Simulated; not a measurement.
**Optical spectrum of Te2Pd (model structure), level by level**

How far do the settings move the optical read-outs of Te2Pd (model structure)? The cell was made here by substitution or stacking, whether or not such a phase is known.

Method: DFT, PBE, plane-wave PAW, default files, scalar-relativistic, independent-particle optical response without local fields.

Most raw output is cut from this account.

## (1) Set-up

The cell holds 3 atoms: 2 Te and 1 Pd. Its edges and angles: a = 4.036 Å, b = 4.036 Å, c = 29.035 Å, α = 90.0°, β = 90.0°, γ = 120.0°. All Pt replaced by Pd in a single layer of Te2Pt. Vacuum lies along c. The height across the vacuum is the one that the program set for its solve, not the one typed.

Structure file:

```cif
data_structure
_symmetry_space_group_name_H-M 'P 1'
_symmetry_Int_Tables_number 1
_cell_length_a 4.0363
_cell_length_b 4.0363
_cell_length_c 29.0351
_cell_angle_alpha 90.000
_cell_angle_beta 90.000
_cell_angle_gamma 120.000
_cell_volume 409.65
loop_
_atom_site_label
_atom_site_type_symbol
_atom_site_fract_x
_atom_site_fract_y
_atom_site_fract_z
_atom_site_occupancy
Te1 Te 0.00000 0.00000 0.36539 1
Te2 Te 0.66667 0.33333 0.27524 1
Pd3 Pd 0.33333 0.66667 0.32031 1
```

## (2) Relaxation

The structure was built or cut out here, so it is relaxed before any spectrum is computed.

This step: DFT, PBE, plane-wave PAW, default files, scalar-relativistic, relaxation.

File input.yaml:

```yaml
crystal:
  lattice:
    - [4.03627913, 0.0, 0.0]
    - [-2.01813956, 3.49552026, 0.0]
    - [0.0, 0.0, 18.6005]
  atoms:
    - { symbol: Te, position: [0.0, 0.0, 0.57036214] }
    - { symbol: Te, position: [0.66666667, 0.33333333, 0.42963786] }
    - { symbol: Pd, position: [0.33333333, 0.66666667, 0.5] }
  periodic: [true, true, false]
kpoints:
  mp_grid: { grid: [8, 8, 1] }
scf:
  occupations: { method: fermi_dirac, width: 0.05 }
hamiltonian:
  xc: pbe
  pseudopotentials: { kind: paw }
output:
  forces: true
  stress: true
relax:
  f_tol: 0.02
  max_steps: 50
  cell: {}
```

Command:

```console
> dft run input.yaml --threads 4 --pin off --max-ram 8192MiB --backend cpu --events-out ev --progress --plain --runs-dir out
```

Run time: 15 s. Hardware: 4 threads of AMD EPYC 7R43, shared host; peak memory 0.78 GiB.

With the open boundary the program solves in a cell lengthened to 29.0 Å along the normal; volumes below are of that cell.

Relaxation path:

```csv
step,energy less that of the first step (eV),largest force component (eV/Å),volume (Å³)
1,0.0000,0.5922,409.65
2,0.0795,0.8673,408.98
3,-0.0374,0.1009,408.04
4,-0.0387,0.0081,407.97
5*,-0.0386,0.0080,407.97
```

Relaxation steps marked * repeat the geometry before them on a plane-wave basis chosen anew for their cell, so energy and pressure can jump there. Relaxation step 2 was tried and not accepted.

The run keeps the 12 symmetry operations that it works with, so distortions that break them were not tested.

```csv
cell as run,before,after,change
a (Å),4.036,4.028,-0.2 %
b (Å),4.036,4.028,-0.2 %
```

The atoms that moved most (Å, along periodic axes as changes of fractional coordinates times the final cell, across vacuum about the mean position):

```csv
atom,dx,dy,dz,length
Te1,0.000,0.000,0.072,0.072
Te2,0.000,0.000,-0.072,0.072
```

Final coordinates:

```
Te Pd
1.0
     4.02799    0.00000    0.00000
    -2.01399    3.48834    0.00000
     0.00000    0.00000   29.03508
Te Pd
2 1
Direct
  0.00000 0.00000 0.36786
  0.66667 0.33333 0.27276
  0.33333 0.66667 0.32031
```

The relaxation ends with a largest force component of 0.0080 eV/Å.

## (3) Spectrum

With the density converged, the vertical transitions are summed over the zone.

This step: DFT, PBE, plane-wave PAW, default files, scalar-relativistic, independent-particle optical response without local fields.

File input.yaml:

```yaml
crystal:
  lattice:
    - [4.0279891935, -2.9e-09, 0.0]
    - [-2.0139945942, 3.4883409692, 0.0]
    - [0.0, 0.0, 17.76]
  atoms:
    - { symbol: Te, position: [0.0, 0.0, 0.5777370547] }
    - { symbol: Te, position: [0.6666666667, 0.3333333333, 0.4222629453] }
    - { symbol: Pd, position: [0.3333333333, 0.6666666667, 0.5] }
kpoints:
  mp_grid: { grid: [8, 8, 1] }
scf:
  occupations: { method: gaussian, width: 0.02 }
hamiltonian:
  xc: pbe
  pseudopotentials: { kind: paw }
output:
  optics:
    e_range: [0, 10]
    de: 0.05
    sigma: 0.1
    nscf_kmesh: { grid: [15, 15, 1] }
    bands: { spectra_wanted_up_to: 10 }
```

Elapsed: 43 s, on 4 threads; peak memory 1.2 GiB.

Read-outs, printed or worked out from the files:

* static polarisability along x: 22.90 Å
* onset (0.5 % absorbance, or the direct gap if higher): 0.5532 eV
* strongest absorbance peak: 1.028 eV
* peak absorbance: 17.76 %
* least direct gap on the mesh: 0.5532 eV
* bands summed: 55
* spectra valid up to: 14.45 eV
* program's estimate of the k-sum error in Im epsilon: 0.06 %
* electrons in the f-sum: 19.52

The absorbance of the free sheet, E ∥ x or y has structure finer than the step of the table below, so its rows give means over 0.25 eV, whole bins alone (the curve runs from 0 to 10 eV). Peaks (eV: height): 1.050: 17.7, 2.250: 11.7, 3.000: 12.5, 5.650: 15.0, 6.150: 12.5, 8.750: 9.79, 9.750: 11.8.

The absorbance of the free sheet, E ∥ x or y by photon energy; means over each step:

```csv
photon energy (eV),"absorbance of the free sheet, E ∥ x or y (%)"
0.25,0.00975
0.50,3.24
0.75,10.9
1.00,16.7
1.25,13.9
1.50,11.6
1.75,11.3
2.00,9.39
2.25,11.1
2.50,10.2
2.75,8.22
3.00,11.3
3.25,4.77
3.50,2.70
3.75,3.13
4.00,5.12
4.25,5.58
4.50,2.16
4.75,3.97
5.00,6.41
5.25,11.1
5.50,13.3
5.75,13.1
6.00,11.1
6.25,11.3
6.50,9.25
6.75,8.90
7.00,9.32
7.25,7.71
7.50,6.75
7.75,6.56
8.00,5.89
8.25,6.27
8.50,7.92
8.75,9.42
9.00,7.91
9.25,7.81
9.50,10.3
9.75,11.5
```

## (4) Biaxial strain, x +4.0 %, y +4.0 %

Deforming the cell changes overlaps and with them gaps and oscillator strengths.

Edit input.yaml of step 3 so:

```diff
@@ -2,4 +2,4 @@
   lattice:
-    - [4.0279891935, -2.9e-09, 0.0]
-    - [-2.0139945942, 3.4883409692, 0.0]
+    - [4.1891087612, -3.0e-09, 0.0]
+    - [-2.094554378, 3.6278746079, 0.0]
     - [0.0, 0.0, 17.76]
@@ -10,3 +10,3 @@
 kpoints:
-  mp_grid: { grid: [8, 8, 1] }
+  mp_grid: { grid: [7, 7, 1] }
 scf:
```

It took 46 s on 4 threads; peak memory 1.2 GiB.

Numbers from this step:

* static polarisability along x: 30.40 Å
* onset (0.5 % absorbance, or the direct gap if higher): 0.3735 eV
* strongest absorbance peak: 5.517 eV
* peak absorbance: 15.11 %
* least direct gap on the mesh: 0.3735 eV
* bands summed: 56
* spectra valid up to: 14.32 eV
* program's estimate of the k-sum error in Im epsilon: 0.08 %
* electrons in the f-sum: 19.13

The atoms keep their fractional positions in the strained cell; they aren't relaxed.

The absorbance of the free sheet has structure finer than the step of the table below, so its rows give means over 0.25 eV, whole bins alone (the curve runs from 0 to 10 eV). Peaks (eV: height): base run 1.050: 17.7, 2.250: 11.7, 3.000: 12.5, 5.650: 15.0, 6.150: 12.5, 8.750: 9.79, 9.750: 11.8; biaxial strain, x +4.0 %, y +4.0 % 0.550: 9.83, 1.000: 14.3, 2.100: 12.0, 2.700: 11.8, 3.750: 6.02, 5.500: 15.1, 9.300: 12.7.

The runs together. Absorbance of the free sheet against photon energy; means over each step:

```csv
photon energy (eV),base run (%),"biaxial strain, x +4.0 %, y +4.0 % (%)"
0.25,0.00975,1.30
0.50,3.24,8.87
0.75,10.9,8.94
1.00,16.7,13.3
1.25,13.9,12.4
1.50,11.6,12.6
1.75,11.3,10.2
2.00,9.39,11.1
2.25,11.1,10.4
2.50,10.2,9.36
2.75,8.22,10.1
3.00,11.3,3.55
3.25,4.77,2.78
3.50,2.70,3.50
3.75,3.13,5.23
4.00,5.12,3.39
4.25,5.58,4.05
4.50,2.16,4.44
4.75,3.97,5.43
5.00,6.41,5.78
5.25,11.1,10.4
5.50,13.3,14.1
5.75,13.1,11.2
6.00,11.1,10.8
6.25,11.3,9.11
6.50,9.25,7.51
6.75,8.90,7.39
7.00,9.32,6.79
7.25,7.71,5.91
7.50,6.75,5.80
7.75,6.56,5.28
8.00,5.89,6.81
8.25,6.27,6.81
8.50,7.92,8.01
8.75,9.42,8.29
9.00,7.91,7.86
9.25,7.81,11.6
9.50,10.3,9.06
9.75,11.5,7.09
```

The static polarisability goes from 22.9 to 30.4 Å, the least direct gap goes from 0.553 to 0.373 eV, the onset goes from 0.553 to 0.373 eV and the strongest peak, at 1.03 eV before, now lies at 5.52 eV (another peak of like height takes the lead), at about the same cost.

## (5) Coarser mesh, 9×9×1

A change of the response mesh tests the sum over the zone.

Edit input.yaml of step 4 so:

```diff
@@ -2,4 +2,4 @@
   lattice:
-    - [4.1891087612, -3.0e-09, 0.0]
-    - [-2.094554378, 3.6278746079, 0.0]
+    - [4.0279891935, -2.9e-09, 0.0]
+    - [-2.0139945942, 3.4883409692, 0.0]
     - [0.0, 0.0, 17.76]
@@ -10,3 +10,3 @@
 kpoints:
-  mp_grid: { grid: [7, 7, 1] }
+  mp_grid: { grid: [8, 8, 1] }
 scf:
@@ -21,3 +21,3 @@
     sigma: 0.1
-    nscf_kmesh: { grid: [15, 15, 1] }
+    nscf_kmesh: { grid: [9, 9, 1] }
     bands: { spectra_wanted_up_to: 10 }
```

It took 24 s on 4 threads; peak memory 1.1 GiB.

Numbers from this step:

| Item | Value |
| --- | --- |
| static polarisability along x | 22.90 Å |
| onset (0.5 % absorbance, or the direct gap if higher) | 0.6136 eV |
| strongest absorbance peak | 1.028 eV |
| peak absorbance | 17.76 % |
| least direct gap on the mesh | 0.6136 eV |
| bands summed | 55 |
| spectra valid up to | 14.45 eV |
| program's estimate of the k-sum error in Im epsilon | 0.27 % |
| electrons in the f-sum | 19.53 |

The absorbance of the free sheet has structure finer than the step of the table below, so its rows give means over 0.25 eV, whole bins alone (the curve runs from 0 to 10 eV). Peaks (eV: height): base run 1.050: 17.7, 2.250: 11.7, 3.000: 12.5, 5.650: 15.0, 6.150: 12.5, 8.750: 9.79, 9.750: 11.8; coarser mesh, 9×9×1 1.050: 17.7, 2.250: 11.7, 3.000: 12.5, 5.650: 15.0, 6.150: 12.5, 8.750: 9.78, 9.750: 11.8.

The runs together. The absorbance of the free sheet by photon energy; means over each step:

```csv
photon energy (eV),base run (%),"coarser mesh, 9×9×1 (%)"
0.25,0.00975,0.00967
0.50,3.24,3.24
0.75,10.9,10.9
1.00,16.7,16.7
1.25,13.9,13.9
1.50,11.6,11.6
1.75,11.3,11.3
2.00,9.39,9.39
2.25,11.1,11.1
2.50,10.2,10.2
2.75,8.22,8.22
3.00,11.3,11.3
3.25,4.77,4.77
3.50,2.70,2.70
3.75,3.13,3.13
4.00,5.12,5.12
4.25,5.58,5.58
4.50,2.16,2.16
4.75,3.97,3.97
5.00,6.41,6.41
5.25,11.1,11.1
5.50,13.3,13.3
5.75,13.1,13.1
6.00,11.1,11.1
6.25,11.3,11.3
6.50,9.25,9.25
6.75,8.90,8.90
7.00,9.32,9.32
7.25,7.71,7.71
7.50,6.75,6.75
7.75,6.56,6.56
8.00,5.89,5.89
8.25,6.27,6.28
8.50,7.92,7.92
8.75,9.42,9.41
9.00,7.91,7.91
9.25,7.81,7.82
9.50,10.3,10.3
9.75,11.5,11.5
```

The static polarisability stays at 22.9 Å, the least direct gap goes from 0.553 to 0.614 eV, the onset goes from 0.553 to 0.614 eV and the strongest peak stays at 1.03 eV, in 56 % of the base run's time.

## (6) A changed input

In this try the input is made faulty on purpose, to show what that does.

input.yaml, the sections that differ from step 5:

```yaml
scf:
  occupations: { method: gaussian, width: 0.02 }
  max_iter: 75
hamiltonian:
  xc: pbe
  pseudopotentials: { kind: nc }
output:
  optics:
    e_range: [0, 10]
    de: 0.05
    sigma: 0.1
    nscf_kmesh: { grid: [15, 15, 1] }
    bands: { spectra_wanted_up_to: 10 }
magnetization:
  spin_polarized: true
  spin_orbit: true
# crystal, kpoints: as in step 5
```

Wall time 0.06 s (4 threads); peak memory 0.038 GiB.

The run ended with an error.

The program's message: “Error: 2 input errors — fix all and re-run”

The change that led to it: magnetization and hamiltonian.pseudopotentials = {"kind": "nc"}.

The base run's input doesn't have this fault.

## (7) Open boundary along the normal

Images of the sheet along the normal can still act on each other, so their distance or their coupling is changed.

input.yaml, the sections that differ from step 6:

```yaml
crystal:
  lattice:
    - [4.0279891935, -2.9e-09, 0.0]
    - [-2.0139945942, 3.4883409692, 0.0]
    - [0.0, 0.0, 17.76]
  atoms:
    - { symbol: Te, position: [0.0, 0.0, 0.5777370547] }
    - { symbol: Te, position: [0.6666666667, 0.3333333333, 0.4222629453] }
    - { symbol: Pd, position: [0.3333333333, 0.6666666667, 0.5] }
  periodic: [true, true, false]
scf:
  occupations: { method: gaussian, width: 0.02 }
hamiltonian:
  xc: pbe
  pseudopotentials: { kind: paw }
# kpoints, output: as in step 6
# magnetization: removed
```

The job ended after 73 s (4 threads; peak memory 1.4 GiB).

This step gave:

```
onset (0.5 % absorbance, or the direct gap if higher) : 0.5532 eV
least direct gap on the mesh                          : 0.5532 eV
bands summed                                          : 64
spectra valid up to                                   : 15.27 eV
program's estimate of the k-sum error in Im epsilon   : 0.06 %
electrons in the f-sum                                : 19.74
```

The absorbance of the free sheet has structure finer than the step of the table below, so its rows give means over 0.25 eV, whole bins alone (the curve runs from 0 to 10 eV). Peaks (eV: height): base run 1.050: 17.7, 2.250: 11.7, 3.000: 12.5, 5.650: 15.0, 6.150: 12.5, 8.750: 9.79, 9.750: 11.8; open boundary along the normal 1.050: 17.7, 2.250: 11.7, 3.000: 12.5, 4.150: 7.65, 5.650: 14.9, 8.700: 9.67, 9.800: 11.1.

The runs together. Table of absorbance of the free sheet by photon energy; means over each step:

```csv
photon energy (eV),base run (%),open boundary along the normal (%)
0.25,0.00975,0.00976
0.50,3.24,3.24
0.75,10.9,10.9
1.00,16.7,16.7
1.25,13.9,13.9
1.50,11.6,11.6
1.75,11.3,11.3
2.00,9.39,9.39
2.25,11.1,11.1
2.50,10.2,10.2
2.75,8.22,8.22
3.00,11.3,11.3
3.25,4.77,4.77
3.50,2.70,2.70
3.75,3.13,3.07
4.00,5.12,5.17
4.25,5.58,5.66
4.50,2.16,2.21
4.75,3.97,4.02
5.00,6.41,6.11
5.25,11.1,10.9
5.50,13.3,13.1
5.75,13.1,13.2
6.00,11.1,12.4
6.25,11.3,10.8
6.50,9.25,9.37
6.75,8.90,8.45
7.00,9.32,8.45
7.25,7.71,7.92
7.50,6.75,6.99
7.75,6.56,6.70
8.00,5.89,6.03
8.25,6.27,6.69
8.50,7.92,7.98
8.75,9.42,9.14
9.00,7.91,7.62
9.25,7.81,8.62
9.50,10.3,10.0
9.75,11.5,10.8
```

The static polarisability stays at 22.9 Å, the least direct gap stays at 0.553 eV, the onset stays at 0.553 eV and the strongest peak stays at 1.03 eV, at 1.7 times the base run's time.

## (8) Functional LDA

The cell stays as it is, so only the potential changes with the functional.

This step: DFT, LDA, plane-wave PAW, default files, scalar-relativistic, independent-particle optical response without local fields.

Edit input.yaml of step 7 so:

```diff
@@ -9,3 +9,2 @@
     - { symbol: Pd, position: [0.3333333333, 0.6666666667, 0.5] }
-  periodic: [true, true, false]
 kpoints:
@@ -15,3 +14,3 @@
 hamiltonian:
-  xc: pbe
+  xc: lda
   pseudopotentials: { kind: paw }
```

Run time: 43 s. Hardware: 4 threads; peak memory 1.2 GiB; 2.7 min of CPU time.

Read-outs, printed or worked out from the files:

* static polarisability along x: 24.67 Å
* onset (0.5 % absorbance, or the direct gap if higher): 0.5203 eV
* strongest absorbance peak: 1.0000 eV
* peak absorbance: 17.88 %
* least direct gap on the mesh: 0.5203 eV
* bands summed: 55
* spectra valid up to: 14.54 eV
* program's estimate of the k-sum error in Im epsilon: 0.07 %
* electrons in the f-sum: 19.61

The absorbance of the free sheet has structure finer than the step of the table below, so its rows give means over 0.25 eV, whole bins alone (the curve runs from 0 to 10 eV). Peaks (eV: height): base run 1.050: 17.7, 2.250: 11.7, 3.000: 12.5, 5.650: 15.0, 6.150: 12.5, 8.750: 9.79, 9.750: 11.8; functional LDA 1.000: 17.9, 2.250: 11.8, 3.000: 12.7, 4.150: 8.01, 5.550: 15.5, 8.800: 9.29, 9.800: 11.6.

The runs together. Table of absorbance of the free sheet by photon energy; means over each step:

```csv
photon energy (eV),base run (%),functional LDA (%)
0.25,0.00975,0.0353
0.50,3.24,4.49
0.75,10.9,11.8
1.00,16.7,16.9
1.25,13.9,13.4
1.50,11.6,11.3
1.75,11.3,11.1
2.00,9.39,9.50
2.25,11.1,11.2
2.50,10.2,9.82
2.75,8.22,8.41
3.00,11.3,11.3
3.25,4.77,4.16
3.50,2.70,2.75
3.75,3.13,3.14
4.00,5.12,5.75
4.25,5.58,5.39
4.50,2.16,2.40
4.75,3.97,4.31
5.00,6.41,6.91
5.25,11.1,12.7
5.50,13.3,14.7
5.75,13.1,12.0
6.00,11.1,11.0
6.25,11.3,10.8
6.50,9.25,9.20
6.75,8.90,8.46
7.00,9.32,8.71
7.25,7.71,7.14
7.50,6.75,6.52
7.75,6.56,6.43
8.00,5.89,5.87
8.25,6.27,6.45
8.50,7.92,7.88
8.75,9.42,9.05
9.00,7.91,7.79
9.25,7.81,7.44
9.50,10.3,9.96
9.75,11.5,11.3
```

The static polarisability goes from 22.9 to 24.7 Å, the least direct gap goes from 0.553 to 0.520 eV, the onset goes from 0.553 to 0.520 eV and the strongest peak goes from 1.03 to 1.000 eV, at about the same cost.

## (9) Runs side by side

Missteps, static runs and runs along another axis are left out of this table.

Times are for 4 threads of AMD EPYC 7R43, shared host. Results by setting:

```csv
no.,run,strongest absorbance peak (eV),static polarisability along x (Å),"onset (0.5 % absorbance, or the direct gap if higher) (eV)",time,memory (GiB)
1,spectrum,1.028,22.90,0.5532,43 s,1.2
2,"biaxial strain, x +4.0 %, y +4.0 %",5.517,30.40,0.3735,46 s,1.2
3,"coarser mesh, 9×9×1",1.028,22.90,0.6136,24 s,1.1
4,open boundary along the normal,1.028,22.90,0.5532,73 s,1.4
5,functional LDA,1.0000,24.67,0.5203,43 s,1.2
```

## (10) Outcome

| Property | Result |
| --- | --- |
| static polarisability along x | 22.9 Å |
| onset (0.5 % absorbance, or the direct gap if higher) | 0.553 eV |
| strongest absorbance peak | 1.03 eV |
| peak absorbance | 17.8 % |

In words: The static polarisability, missteps apart, moves most in “biaxial strain, x +4.0 %, y +4.0 %” (+33 %) and “functional LDA” (+8 %). It changes by under 1 % in “coarser mesh, 9×9×1” and “open boundary along the normal”. Lines 0.1 eV wide carry a tail of absorption under the direct gap, past the threshold already at 0.43 eV. Excitons and phonon-assisted transitions are missing, and so are local fields; PBE gaps are as a rule too small, which pulls the onset down and the polarisability up. In the base run ε includes the program's bounded estimate of what the bands above those summed add. Spin-orbit coupling is left out although heavy atoms are present. In the base run the cell is 17.8 Å high, and the in-plane polarisability is (ε − 1) times that height over 4π; a run in another cell uses its own height.

[Logs are printed without paths, hosts, clocks, repeated set-up lines and the standing remarks that a program may print on its own settings, such as how far it seeks lower states.]

[Hosts, paths, dates, database ids (printed as entryN), source tags and the programs' standing remarks are cut or masked in the printed files.]
